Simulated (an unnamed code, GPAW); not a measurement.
# Which magnetic ion is it?

A 3d ion replaces Ti in SrTiO3, and the cell's charge is +0. A calculation (PBE+U, spin-orbit coupling in second variation, the unnamed code) gives:

* S: 3/2
* g: 1.9932 (isotropic)
* moment in its sphere: 2.64 μB

Q: Name the magnetic ion and its oxidation state.

The centre is Mn⁴⁺ on a Ti site. The spin sits on Mn, with 6 O at 1.93 Å round it. The site and the cell's charge make the ion 4+. High-spin ions of that charge with S = 3/2 are d3 and d7, Mn and Cu; the sign of the g shift picks Mn⁴⁺ d³. Low-spin ions are left aside. The shift is negative: in a shell less than half full the orbital moment opposes the spin.

Measured cost of this study's runs, whether or not they are used above, on shared hosts:

| program | run | level | formula | atoms | charge | k-mesh | cutoff | hardware | runs | wall time |
| --- | --- | --- | --- | --- | --- | --- | --- | --- | --- | --- |
| unnamed code | relaxation of atoms | PBE+U, spin-polarised | Sr8Ti7MnO24; Sr4Ti3MnO12 | 20 to 40 | 0 | 2×2×2 | 420 eV | 8 threads of Arm Neoverse V1 | 2 | 5.9 to 40 s each |
| unnamed code | SCF and magnetic anisotropy | PBE+U, spin-polarised | Sr8Ti7MnO24; Sr4Ti3MnO12 | 20 to 40 | 0 | 1×1×1 to 3×3×3 | 350 eV to 1380 eV | 8 threads of Arm Neoverse V1 | 8 | 47 s to 4.3 min each |
| unnamed code | SCF and magnetic anisotropy | PBE, spin-polarised | Sr8Ti7MnO24 | 40 | 0 | 2×2×2 | 420 eV | 8 threads of Arm Neoverse V1 | 1 | 2 min |
| unnamed code | SCF and magnetic anisotropy | LDA, spin-polarised | Sr8Ti7MnO24 | 40 | 0 | 2×2×2 | 420 eV | 8 threads of Arm Neoverse V1 | 1 | 60 s |
| unnamed code | SCF and magnetic anisotropy (altered settings) | PBE+U, spin-polarised | Sr8Ti7MnO24 | 40 | -1 to 0 | 2×2×2 | 420 eV | 8 threads of Arm Neoverse V1 | 3 | 2.1 min each |
| unnamed code | SCF and magnetic anisotropy | r2SCAN, spin-polarised | Sr8Ti7MnO24 | 40 | 0 | 2×2×2 | 500 eV | 8 threads of Arm Neoverse V1 | 1 | 81 s |
| unnamed code | SCF and magnetic anisotropy | PBEsol+U, spin-polarised | Sr8Ti7MnO24 | 40 | 0 | 2×2×2 | 420 eV | 8 threads of Arm Neoverse V1 | 1 | 2.2 min |

[Hosts, paths, dates, database ids (printed as entryN), source tags and the programs' standing remarks are cut or masked in the printed files.]
